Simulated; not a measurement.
# Al_Sn-Sb_O (+1) in a 72-atom cell of SnO2 (P4_2/mnm), part 2 of 2

Wanted: the geometry of Al_Sn-Sb_O at charge +1 in SnO2 (P4_2/mnm), and the states that it brings. We take a cell of 72 host atoms with 1 Sn and 1 O taken out and 1 Al and 1 Sb put in.

Plane-wave PAW DFT, r2SCAN; relaxation and single points of a defect supercell at fixed charge in a uniform background.

So far: The structure; Geometry, r2SCAN.

## 2. Geometry, r2SCAN (continued)

Level of this step: plane-wave PAW DFT, r2SCAN; relaxation of all atoms of a defect supercell at fixed charge in a uniform background; PAW set soft_1.

Relaxation path:

| step | energy less that of the first step (eV) | largest force component (eV/Å) |
| --- | --- | --- |
| 1 | 0.0000 | 20.8779 |
| 2 | -8.7251 | 9.5070 |
| 3 | -12.3342 | 4.0329 |
| 4 | -14.0859 | 1.1653 |
| 5 | -14.5904 | 0.9986 |
| 6 | -14.7200 | 0.5252 |
| 7 | -14.8066 | 0.4717 |
| 8 | -14.9781 | 0.8255 |
| 9 | -15.0987 | 0.6984 |
| 10 | -15.2282 | 0.3286 |
| 11 | -15.3743 | 0.6665 |
| 12 | -15.3522 | 1.6715 |
| 13 | -15.4418 | 0.1591 |
| 14 | -15.4555 | 0.1004 |
| 15 | -15.4579 | 0.0321 |
| 16 | -15.4581 | 0.0163 |

Relaxation step 12 was tried and not accepted.

The atoms that moved most (Å, from the sites as typed, ahead of the random displacement, the mean shift of all atoms taken out):

| atom | dx | dy | dz | length |
| --- | --- | --- | --- | --- |
| Al68 | 0.517 | 0.517 | -0.795 | 1.080 |
| Sb18 | 0.551 | 0.549 | 0.522 | 0.937 |
| Sn13 | -0.186 | -0.186 | 0.156 | 0.306 |
| O45 | 0.135 | 0.104 | -0.180 | 0.248 |
| O28 | 0.103 | 0.134 | -0.180 | 0.247 |
| O34 | -0.161 | -0.141 | 0.092 | 0.233 |
| O51 | -0.141 | -0.161 | 0.092 | 0.233 |
| Sn61 | 0.144 | 0.144 | -0.043 | 0.208 |

The largest force component ends at 0.0163 eV/Å, within the tolerance of 0.02 eV/Å. The energy fell by 15.46 eV, counted from the randomly displaced start.

Neighbours of the ideal centre at the end:

| atom | distance (Å) |
| --- | --- |
| Sb18 | 0.577 |
| Al68 | 1.933 |
| O51 | 2.295 |
| O34 | 2.296 |
| O45 | 2.524 |
| O28 | 2.525 |
| Sn7 | 2.885 |
| Sn13 | 3.134 |

Among the atoms that came to bonding distance: O34–Sb18 2.06 Å (from 2.92); O51–Sb18 2.06 Å (from 2.92).

## 3. Levels and charges at this geometry

The relaxed structure is kept and the sampling changed to a 2×2×2 shifted mesh. This run also reports how far each state near the gap is spread, and the spin density at the nuclei.

The sampling is now a 2×2×2 shifted mesh.

Input file qp1_M1.point/input.yaml:

```yaml
crystal:
  checkpoint: "../qp1_M1.relax.run"
  host: checkpoint
total_charge: 1
basis:
  ecutwfc: 500
  xc_grid: 2
hamiltonian:
  xc: r2scan
  pseudopotentials: { kind: paw, paw: { folder: soft_1 } }
kpoints:
  mp_grid: { grid: [2, 2, 2], shift: [0.5, 0.5, 0.5] }
magnetization:
  spin_polarized: true
  initial_magnetization: 1
  spin_locking: { lock_magnetization: hard }
scf:
  occupations: { method: fermi_dirac, width: 0.01 }
  max_iter: 60
output:
  forces: true
  eigenvalues: true
  charged_corrections:
    epsilon: [4.6, 4.6, 4.91]
    static_epsilon: [13.48, 13.48, 10.42]
    defect_position: [0.423514, 0.423514, 0.666667]
  eigenstates: { localisation: true }
  populations: true
  efg: {}
checkpoint:
  read: "../qp1_M1.relax.run"
  write: "../qp1_M1.point.run"
  compress: false
  write_wavefunctions: false
  write_every: 100000
```

Command:

```
dft run input.yaml --threads 8 --pin off --max-ram 15073MiB --backend cpu --events-out ev --progress --plain --runs-dir out
```

Numbers of over 12 decimals in the logs are rounded to 6 here.

Output:

```text
[...]
crystal.checkpoint: the structure is that of <dir>, a `relax` run, at its step 16: its result, under r2scan at a charge of 1 e; 72 atoms read, 0 with a starting moment; crystal.structure_sha256 for this input is
Sn, Sb: output.efg is read without spin–orbit coupling, which moves field gradients at and beside such atoms by some per cent and up to a factor of two; PAW files take it under magnetization.noncollinear and magnetization.spin_orbit
[...]
Crystal: 72 atoms, lattice volume = 869.415 Å³
Basis set: ecut = 500 eV, 22119 PW (Γ), exchange–correlation on 144×144×144 points (8 copies of the dense FFT grid, shifted against one another)
Bands: 383, of which v1, the nominal top of the filled ones, is band 311 counted from 1 (310 counted from 0)
Symmetry: 1 space group operations
[...]
k-points: 4 of 8 (time reversal used)
[...]
Stability of the state it starts from, as read at its close in the collinear treatment: not read, because the mixer in use, unlike msr1, does not test its closes by its own steps (another_mixer); its run was given moments
Starting moments: Σ|m| = 1 μB on 72 of 72 sites; this step starts from the density that it was given
[...]
SCF iter   9: F=-172671.233661 eV  HF=-172671.233661 eV  |F-HF|=1.97e-8  |Δ(HF+E_count)|=   1.54e-7  Δρ=1.37e-6 (↑1.34e-6 ↓1.37e-6)  dr2=4.19e-8  dr2_τ=4.45e-10  dr2_m=5.29e-10  M=1.000 μB ∫|m|=1.127 μB  ethr=1.61e-11  ⟨swp⟩=9.6  Hψ=13306  notcnv=0
SCF 1 converged in 9 iterations: F = -172671.233661 eV  dr2 = 4.19e-8
[...]
this state was not tested for a lower state beside it, because the mixer in use, unlike msr1, does not test its closes by its own steps (another_mixer; see scf.mixing.algorithm and scf.lower_state_search)
SCF converged after 9 iterations
Magnetization: 1.0000 μB (311.0000 up, 310.0000 down)
Absolute magnetization: 1.1365 μB (∫|ρ↑−ρ↓|, with the PAW one-centre terms)
[...]
Per-site moments (μB) at R_I (Å): [(0.00280554, 0.824203), (0.000331178, 0.830425), (0.00224434, 0.848716), [... 69 left out ...]
Free energy (F): -172671.233661 eV
[...]
Internal energy: -172671.233661 eV  (E = F + TS)
E sigma→0 (E₀):  -172671.233661 eV
Fermi energy:    11.597906 (↑ 11.749180, ↓ 10.959882) eV
[...]
--- Forces (eV/Å), atoms counted from 1 ---
  atom   1  Sn     0.02966485     0.02509988     0.02966042
  atom   2  Sn     0.01318841     0.01343169    -0.00639540
  [... 4 atoms left out ...]
  atom   7  Sn     0.10993684     0.10362996     0.11525891
  [... 5 atoms left out ...]
  atom  13  Sn     0.04061498     0.03521138    -0.06102274
  [... 4 atoms left out ...]
  atom  18  Sb    -0.08842005    -0.08730395    -0.13582240
  [... 9 atoms left out ...]
  atom  28  O     -0.00279906     0.01622221    -0.01460481
  [... 5 atoms left out ...]
  atom  34  O     -0.02258065     0.09785229     0.07336760
  [... 10 atoms left out ...]
  atom  45  O      0.01578625    -0.00237516    -0.01131987
  [... 5 atoms left out ...]
  atom  51  O      0.10078125    -0.02240435     0.07548459
  [... 1 atom left out ...]
  atom  53  O      0.02477462     0.00032847     0.00307931
  [... 14 atoms left out ...]
  atom  68  Al    -0.03647924    -0.03752624     0.03300760
  [... 2 atoms left out ...]
  atom  71  O      0.03231832     0.02969561    -0.01705345
  [... 1 atom left out ...]
  max |Σ_I F_I| component: 1.57e-3 eV/Å
--- PAW observables at the nuclei: V_zz in 10²¹ V/m², potentials from the cell's mean, atoms counted from 1 ---
  [... 12 lines on atoms farther from the defect left out ...]
  atom   7  Sn V_zz =    -5.104295   η = 0.8846   by run symmetry: allowed
            electrostatic potential = -8175.393586 V   contact ρ = 1310804.360286 e/Å³   contact ρ_s (e/Å³): all electrons +33.961388, valence +33.098475
  [... 10 lines on atoms farther from the defect left out ...]
  atom  13  Sn V_zz =   -13.102756   η = 0.0375   by run symmetry: allowed
[...]
atom  18  Sb V_zz =   -90.632598   η = 0.5633   by run symmetry: allowed
[...]
atom  28  O  V_zz =    -7.938134   η = 0.8965   by run symmetry: allowed
[...]
atom  34  O  V_zz =   -10.874094   η = 0.2758   by run symmetry: allowed
[...]
atom  45  O  V_zz =    -7.943737   η = 0.8960   by run symmetry: allowed
[...]
atom  51  O  V_zz =   -10.873886   η = 0.2755   by run symmetry: allowed
[...]
atom  53  O  V_zz =    -9.132428   η = 0.1182   by run symmetry: allowed
[...]
atom  68  Al V_zz =    -3.810163   η = 0.8183   by run symmetry: allowed
[...]
atom  71  O  V_zz =    -7.489436   η = 0.7673   by run symmetry: allowed
[...]
F Makov-Payne    = n/a  (the rows are of the electrons' constant alone; dft place-levels tells what screens the charge)
[...]
--- Band table (eV; the first three rows and the last of 8) ---
[...]
[... further k-points left out ...]
--- Löwdin populations: 72 sites ---
  site symbol       q [e]    m [muB]
     0     Sn     12.1319     0.0106
     1     Sn     12.1217     0.0014
  [... 4 atoms left out ...]
     6     Sn     12.4380     0.3071
  [... 5 atoms left out ...]
    12     Sn     12.3583     0.0238
  [... 4 atoms left out ...]
    17     Sb     13.9992     0.1251
  [... 9 atoms left out ...]
    27      O      6.8734     0.0029
  [... 5 atoms left out ...]
    33      O      6.8320     0.0535
  [... 10 atoms left out ...]
    44      O      6.8734     0.0029
  [... 5 atoms left out ...]
    50      O      6.8320     0.0537
  [... 1 atom left out ...]
    52      O      6.8592     0.0017
  [... 14 atoms left out ...]
    67     Al      1.8533     0.0235
  [... 2 atoms left out ...]
    70      O      6.8720     0.0032
  [... 1 atom left out ...]
  spilling = 0.005169 (of n_electrons = 621.000000)
```

Run time: 3.1 min. Hardware: 8 threads of Arm Neoverse V2, shared host; peak memory 11 GiB; 24 min of CPU time.

In the SCF lines HF is the Harris–Foulkes energy and dr2 the Hartree energy of the density residual, in eV; the loop may stop once dr2 is under the threshold and the program's other checks hold. Hψ counts applications of the Hamiltonian.

Under r2SCAN at a 2×2×2 shifted mesh the largest force component on this structure is 0.14 eV/Å, so it isn't at rest in these settings.

From eigenstates.tsv, first k-point; energies on the run's zero. The participation number counts the atoms that a state is spread over, of 72; bands count from 0.

| spin | band | energy (eV) | occupation | participation | largest share on | share |
| --- | --- | --- | --- | --- | --- | --- |
| down | 304 | 8.502 | 1.00 | 21.7 | O40 | 0.11 |
| down | 305 | 8.556 | 1.00 | 36.6 | O65 | 0.05 |
| down | 306 | 8.612 | 1.00 | 26.2 | O30 | 0.08 |
| down | 307 | 8.649 | 1.00 | 10.2 | O6 | 0.24 |
| down | 308 | 8.929 | 1.00 | 33.4 | O6 | 0.07 |
| down | 309 | 10.112 | 1.00 | 8.7 | Sb18 | 0.27 |
| down | 310 | 11.798 | 0.00 | 31.0 | Sn7 | 0.12 |
| down | 311 | 12.640 | 0.00 | 23.2 | Sn7 | 0.13 |
| down | 312 | 13.005 | 0.00 | 9.4 | Sb18 | 0.30 |
| down | 313 | 13.700 | 0.00 | 48.5 | Sn13 | 0.05 |
| down | 314 | 13.806 | 0.00 | 20.2 | Sb18 | 0.19 |
| up | 305 | 8.544 | 1.00 | 36.8 | O65 | 0.04 |
| up | 306 | 8.599 | 1.00 | 25.6 | O30 | 0.08 |
| up | 307 | 8.635 | 1.00 | 10.5 | O6 | 0.22 |
| up | 308 | 8.918 | 1.00 | 33.8 | O6 | 0.06 |
| up | 309 | 9.993 | 1.00 | 8.9 | Sb18 | 0.26 |
| up | 310 | 11.252 | 1.00 | 12.1 | Sn7 | 0.21 |
| up | 311 | 12.341 | 0.00 | 57.7 | Sn7 | 0.05 |
| up | 312 | 12.944 | 0.00 | 8.5 | Sb18 | 0.32 |
| up | 313 | 13.667 | 0.00 | 47.9 | Sn13 | 0.05 |
| up | 314 | 13.771 | 0.00 | 23.1 | Sb18 | 0.17 |
| up | 315 | 13.878 | 0.00 | 63.0 | Sn2 | 0.03 |

Under r2SCAN at the first k-point of a 2×2×2 shifted mesh, the highest filled state is spin up, spread over 12 of 72 atoms, and the lowest empty one, 0.55 eV above it, is spin down, spread over 31 of 72 atoms.

Valence electrons by atom (Löwdin), nearest atoms first, with the excess over far atoms of the same element, which can also hold differences between inequivalent host sites (the log counts sites from 0):

| atom | distance from the centre (Å) | electrons | excess |
| --- | --- | --- | --- |
| Sb18 | 0.58 | 13.999 | - |
| Al68 | 1.93 | 1.853 | - |
| O51 | 2.29 | 6.832 | -0.027 |
| O34 | 2.30 | 6.832 | -0.027 |
| O45 | 2.52 | 6.873 | 0.014 |
| O28 | 2.53 | 6.873 | 0.014 |
| Sn7 | 2.89 | 12.438 | 0.306 |
| Sn13 | 3.13 | 12.358 | 0.226 |

The largest moments in the atoms' spheres: Sn7 0.06, O10 0.05, O12 0.05, O9 0.05, O51 0.05, O34 0.05 μB.

Isotropic hyperfine couplings from the contact spin densities (Fermi contact term with core polarisation, no dipolar part), the largest:

| atom | isotope | distance from the centre (Å) | contact spin density (e/Å³) | A (MHz) |
| --- | --- | --- | --- | --- |
| Sn7 | 119Sn | 2.89 | 34.0 | -8435.3 |
| Sb18 | 121Sb | 0.58 | 11.4 | 1815.3 |
| Sn1 | 119Sn | 5.30 | 1.57 | -389.1 |
| Sn13 | 119Sn | 3.13 | 1.44 | -357.9 |
| Sn26 | 119Sn | 5.21 | 1.43 | -355.3 |
| Sn44 | 119Sn | 5.21 | 1.43 | -354.8 |
| Sn14 | 119Sn | 5.70 | 1.14 | -284.0 |
| Sn31 | 119Sn | 3.88 | 0.875 | -217.4 |
| Sn49 | 119Sn | 3.87 | 0.874 | -217.1 |
| Sn61 | 119Sn | 4.88 | 0.741 | -184.1 |

## 4. Outcome

* charge: +1
* total moment: 1.00 μB, locked in the input
* energy gained in the first finished relaxation of this state as set up: 15.46 eV, from the randomly displaced start
* largest displacement from the ideal sites: 1.08 Å
* atoms nearest to the centre: Sb 0.58, Al 1.93, O 2.29, O 2.30, O 2.52, O 2.53 Å
* highest filled state at the first k-point: spin up, spread over 12 of 72 atoms
* lowest empty state at the first k-point: 0.55 eV above it, spin down, spread over 31 of 72 atoms
* largest contact hyperfine coupling: -8435 MHz (119Sn, Sn7)

What this shows: At charge +1 the cell relaxes by 15.46 eV from its start (a figure that depends in part on that start) in its first finished relaxation; after the last one (r2SCAN) atoms stand up to 1.08 Å from the ideal sites; at the first k-point the highest filled state is spread over 12 of 72 atoms and the lowest empty one lies 0.55 eV above it. The energy fell by 15.458 eV from the randomly displaced start; against the sites as typed, Al68 ends farthest off, by 1.08 Å, once the mean shift is taken out. Keep in mind: r2SCAN makes the gap too small and tends to spread out bound carriers; spin–orbit coupling, which can matter with heavy atoms, is left out; force components of up to 0.14 eV/Å remain in a run at the final settings.

[Logs are printed without paths, hosts, clocks, repeated set-up lines and the standing remarks that a program may print on its own settings, such as how far it seeks lower states.]

[Hosts, paths, dates, database ids (printed as entryN), source tags and the programs' standing remarks are cut or masked in the printed files.]

[A defect's name tells the site on which it was built; relaxed atoms can leave that site.]

[For some hosts the program warned that the k-mesh of the response run may be too coarse for force constants and the static dielectric constant; such warnings are not shown here.]
